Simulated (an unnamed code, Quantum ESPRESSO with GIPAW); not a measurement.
# K2SO3: NMR parameters from first principles, part 2 of 2

Wanted: NMR shieldings and quadrupolar couplings for each site of K2SO3.

Quantum ESPRESSO with GIPAW; PBE.

So far. Step 3 (Magnetic response): An axis of order three or more runs through K(1), K(2), K(3) and S, so two principal values coincide and the skew is ±1. In this run the largest span is that of O (site symmetry m), with principal values -91.0, 14.5 and 88.6 ppm.

## (4) Quadrupolar couplings

17O, 39K and 33S have a quadrupole moment, which couples to the field gradient and broadens the lines. The gradient is a property of the ground-state density and needs no response; it is taken from a second code that counts the whole PAW charge. C_Q = eQV_zz/h, with Q = -0.02558 barn for 17O, 0.0603 barn for 39K, -0.0694 barn for 33S.

This step: DFT, PBE, plane-wave PAW, default files (PAW set soft_2), scalar-relativistic, field gradients (unnamed code), on the same atoms.

The gradients were asked for in a first single point on this cell, whose log ends:

```text
[... set-up, SCF cycles and energies left out ...]
--- PAW observables at the nuclei: V_zz in 10²¹ V/m², potentials from the cell's mean, atoms counted from 1 ---
  atom   1  K  V_zz =    -0.957954   η = 0.0000   by run symmetry: allowed   C_q = -1.3967 MHz
  atom   2  K  V_zz =    -0.311323   η = 0.0000   by run symmetry: allowed   C_q = -0.4539 MHz
  atom   3  K  V_zz =    +0.656519   η = 0.0000   by run symmetry: allowed   C_q = +0.9572 MHz
  atom   4  K  V_zz =    +0.656519   η = 0.0000   by run symmetry: allowed   C_q = +0.9572 MHz
  atom   5  S  V_zz =   -18.444568   η = 0.0000   by run symmetry: allowed   C_q = +30.9515 MHz
  atom   6  S  V_zz =   -18.444568   η = 0.0000   by run symmetry: allowed   C_q = +30.9515 MHz
  atom   7  O  V_zz =   +11.750958   η = 0.0755   by run symmetry: allowed   C_q = -7.2682 MHz
  atom   8  O  V_zz =   +11.750958   η = 0.0755   by run symmetry: allowed   C_q = -7.2682 MHz
  atom   9  O  V_zz =   +11.750958   η = 0.0755   by run symmetry: allowed   C_q = -7.2682 MHz
  atom  10  O  V_zz =   +11.750958   η = 0.0755   by run symmetry: allowed   C_q = -7.2682 MHz
  atom  11  O  V_zz =   +11.750958   η = 0.0755   by run symmetry: allowed   C_q = -7.2682 MHz
  atom  12  O  V_zz =   +11.750958   η = 0.0755   by run symmetry: allowed   C_q = -7.2682 MHz
--- Band table (eV; the first three rows and the last of 9) ---
  k-point 0: bands = ["-25.2354", "-25.2260", "-24.7111", "-24.5780", "-17.7736", "-17.7731", "-14.5280", "-14.5280", "-14.5079", "-14.5079", "-8.7819", "-8.7483", "-8.7483", "-8.7465", "-8.7465", "-8.7317", "-8.5862", "-8.2213", "-8.2213", "-8.1254", "-8.1254", "-7.9812", "-5.6738", "-5.2638", "-2.0108", "-2.0108", "-1.9234", "-1.7965", "-1.7965", "-1.5041", "0.9057", "0.9057", "1.0217", "1.0217", "2.1066", "2.1066", "2.2729", "2.2729", "2.9985", "3.0664", "3.1542", "3.7149", "8.6764", "9.0336", "9.0336", "9.7925", "10.0274", "10.0274", "10.3888", "10.4997", "10.7840", "10.7840", "11.0806", "11.0806"]
  k-point 1: bands = ["-25.2351", "-25.2263", "-24.7080", "-24.5813", "-17.7790", "-17.7685", "-14.5235", "-14.5235", "-14.5122", "-14.5122", "-8.7721", "-8.7500", "-8.7500", "-8.7472", "-8.7472", "-8.7207", "-8.4513", "-8.2201", "-8.2201", "-8.1500", "-8.1249", "-8.1249", "-5.6072", "-5.3242", "-1.9664", "-1.9664", "-1.9406", "-1.8414", "-1.8414", "-1.5515", "0.8929", "0.8929", "1.0387", "1.0387", "2.0962", "2.0962", "2.2929", "2.2929", "3.0109", "3.0532", "3.3244", "3.7247", "8.7817", "8.9318", "8.9318", "9.3710", "10.0939", "10.0939", "10.3660", "10.6664", "10.6664", "11.0442", "11.0715", "11.0715"]
  k-point 2: bands = ["-25.2335", "-25.2268", "-24.7111", "-24.5785", "-17.7764", "-17.7712", "-14.5344", "-14.5338", "-14.5198", "-14.5059", "-8.7899", "-8.7728", "-8.7599", "-8.7258", "-8.7158", "-8.7110", "-8.4861", "-8.2494", "-8.2217", "-8.1697", "-8.1250", "-7.9752", "-5.5261", "-5.3655", "-1.9733", "-1.9662", "-1.9204", "-1.8057", "-1.7926", "-1.5574", "0.8443", "0.9064", "0.9410", "1.0239", "2.0077", "2.1023", "2.1305", "2.2180", "2.8862", "2.9567", "3.3182", "3.6377", "8.7847", "9.0883", "9.1825", "10.0006", "10.1818", "10.2979", "10.3363", "10.7662", "11.0182", "11.0661", "11.2579", "11.5489"]
  k-point 8: bands = ["-25.2309", "-25.2282", "-24.7079", "-24.5824", "-17.7768", "-17.7729", "-14.5417", "-14.5356", "-14.5232", "-14.5146", "-8.7814", "-8.7783", "-8.7332", "-8.7216", "-8.7063", "-8.6985", "-8.3166", "-8.2516", "-8.2271", "-8.1898", "-8.1395", "-8.0845", "-5.4587", "-5.4010", "-2.0821", "-1.9151", "-1.8745", "-1.8428", "-1.6950", "-1.6362", "0.8040", "0.8234", "0.9347", "1.0525", "1.8510", "2.0703", "2.0921", "2.1624", "2.8000", "2.8224", "3.5594", "3.6075", "8.7877", "9.2069", "9.4289", "9.9637", "10.1574", "10.4390", "10.9460", "10.9824", "11.1308", "11.5252", "11.5716", "11.7931"]

[the lines on potentials at the nuclei are left out]
```

Elapsed: 2.9 s, on 4 threads of Arm Neoverse V1, shared host; peak memory 0.68 GiB.

gipaw.x (job efg) gives them too; on PAW files it lacks the augmentation charge of neighbouring atoms. V_zz in 10²¹ V/m²:

| site | unnamed code | gipaw.x | η_Q, first | η_Q, second |
| --- | --- | --- | --- | --- |
| K(1) | -0.958 | -0.955 | 0.00 | 0.00 |
| K(2) | -0.311 | -0.311 | 0.00 | 0.00 |
| K(3) | 0.657 | 0.632 | 0.00 | 0.00 |
| S | -18.445 | -18.425 | 0.00 | 0.00 |
| O | 11.751 | 11.347 | 0.08 | 0.08 |

Gradients over 0.05 agree within 4 %.

The coupling of 33S on S (spin 3/2, C_Q 30.95 MHz) is strong: ν_Q = 3C_Q/[2I(2I−1)] reaches 50 % of the Zeeman splitting at 9.4 T. Second-order theory fails there; such lines are recorded static at high field, or by NQR.

## (5) NMR parameters by site

Covalently bonded atoms count as neighbours within 1.18 times the sum of their radii. Otherwise a cation's neighbours lie within 1.2 times its shortest bond (1.3 for large cations, each anion's radius taken off where they differ), and an anion's are the cations that count it.

| site | atom no. | atoms in cell | surroundings | bonds (Å) | σ_iso (ppm) | C_Q (MHz) | η_Q |
| --- | --- | --- | --- | --- | --- | --- | --- |
| K(1) | 1 | 1 | KO6 | 2.812 | 1179.5 | -1.40 | 0.00 |
| K(2) | 2 | 1 | KO6 | 2.648 | 1173.8 | -0.45 | 0.00 |
| K(3) | 3 | 2 | KO9 | 3.06 to 3.24 | 1205.7 | 0.96 | 0.00 |
| S | 5 | 2 | SO3 | 1.544 | -30.6 | 31.0 | 0.00 |
| O | 7 | 6 | non-bridging on S; 6 neighbours | 1.54 to 3.24 | 4.1 | -7.27 | 0.08 |

By surroundings the K shieldings are 6-coordinate: 1173.8 to 1179.5; 9-coordinate: 1205.7 ppm.

Simulated spectrum: 17O static powder, 11.7 T (67.6 MHz), central transition to second order, lines broadened by 10 ppm; the axis counts ppm from the isotropic position of O, as −Δσ; rigid lattice, with dipolar and J couplings and satellite transitions left out.

offset (ppm), intensity and a bar:
```
      267       0.00 
      247       0.00 
      227       0.00 
      208       0.12 ###
      190       0.38 ###########
      170       0.43 #############
      151       0.51 ###############
      132       0.69 #####################
      126       0.77 #######################
      113       0.58 #################
       93       0.46 ##############
       75       0.40 ############
       56       0.37 ###########
       36       0.34 ##########
       16       0.35 ##########
       -2       0.33 ##########
      -21       0.31 #########
      -41       0.31 #########
      -59       0.32 ##########
      -79       0.45 ##############
      -98       0.47 ##############
     -116       0.48 ###############
     -136       0.50 ###############
     -156       0.56 #################
     -175       0.63 ###################
     -193       0.76 #######################
     -208       1.00 ##############################
     -213       0.93 ############################
     -233       0.69 #####################
     -251       0.61 ##################
     -270       0.55 #################
     -290       0.50 ###############
     -308       0.11 ###
     -328       0.01 
     -347       0.00 
     -365       0.00
```

Most prominent maxima (ppm: height): 126: 0.77, -208: 1.00.

Simulated spectrum: 39K static powder, 18.8 T (37.4 MHz), central transition to second order, lines broadened by 3.9 ppm; the axis counts ppm from the isotropic position of K(3), as −Δσ; rigid lattice, with dipolar and J couplings and satellite transitions left out.

offset (ppm), intensity and a bar:
```
    123.2       0.00 
    115.7       0.00 
    108.1       0.00 
    100.6       0.11 ###
     98.3       0.19 ######
     93.7       0.11 ###
     86.2       0.07 ##
     78.7       0.06 ##
     71.7       0.05 ##
     64.2       0.05 #
     56.7       0.05 #
     49.8       0.06 ##
     42.2       0.73 ######################
     39.4       1.00 ##############################
     34.7       0.66 ####################
     27.2       0.53 ################
     20.3       0.80 ########################
     18.0       0.98 #############################
     12.8       0.26 ########
      5.2       0.20 ######
     -1.7       0.19 ######
     -9.2       0.18 #####
    -16.7       0.19 ######
    -23.7       0.25 #######
    -31.2       0.26 ########
    -38.7       0.29 #########
    -46.2       0.34 ##########
    -53.1       0.43 #############
    -60.7       0.82 #########################
    -68.2       0.09 ###
    -75.1       0.09 ###
    -82.6       0.10 ###
    -90.1       0.16 #####
    -94.2       0.26 ########
    -97.1       0.11 ###
   -104.6       0.00 
   -112.1       0.00 
   -119.0       0.00
```

Most prominent maxima (ppm: height): 98.3: 0.19, 39.4: 1.00, 18.0: 0.98, -60.7: 0.82, -94.2: 0.26.

## (6) Result

Each row names what was changed: the other centring of the mesh tests the sampling.

Changes of σ_iso (ppm) against the run above (PBE, cutoffs 55 and 330 Ry, mesh 3×3×2).

| run | f-sum miss | K(1) | K(2) | K(3) | S | O |
| --- | --- | --- | --- | --- | --- | --- |
| mesh shifted | 0.013 | -0.4 | +0.9 | +1.4 | -0.2 | +1.1 |

## (7) Summary of results

```yaml
17o_shielding_without_shape_term: 4.1 ppm
17o_size_of_c_q: 7.27 MHz
39k_shielding_without_shape_term: 1173.8, 1179.5, 1205.7 ppm
39k_size_of_c_q: 0.45, 1.40, 0.96 MHz
33s_shielding_without_shape_term: -30.6 ppm
33s_size_of_c_q: 30.95 MHz
```

17O has one site (non-bridging on S; 6 neighbours), with isotropic shielding 4.1 ppm (shape term left out) and C_Q -7.27 MHz. A shift needs a reference, δ = σ_ref − σ, fixed on measured compounds; for 17O of this kind at this level too few were at hand, or they scattered too widely about a line, so none is given. A finer mesh and a higher cutoff were not carried through on these files; the other centring of the mesh moves shieldings by 1.4 ppm at most, a guide to the sampling error. In PBE checks against another PAW code, field gradients made this way came out 2 to 6 % larger on O (three silicas and corundum) and 10 % smaller on Al (corundum alone). This build of gipaw.x prints that it is not audited and that its numbers are no references by themselves. It also reports spline_ps as false although the input sets it; why was not traced.

[Banner, clock, file and message-heading lines were taken out of the pw.x and gipaw.x logs.]

[Logs are printed without paths, hosts, clocks, repeated set-up lines and the standing remarks that a program may print on its own settings, such as how far it seeks lower states.]

[Hosts, paths, dates, database ids (printed as entryN), source tags and the programs' standing remarks are cut or masked in the printed files.]

[Where no reference line passes its bar on scatter, no shift is given, so a measured shift of this compound may stand uncompared.]

[This study's Quantum ESPRESSO runs used a patched development version (8.0dev).]
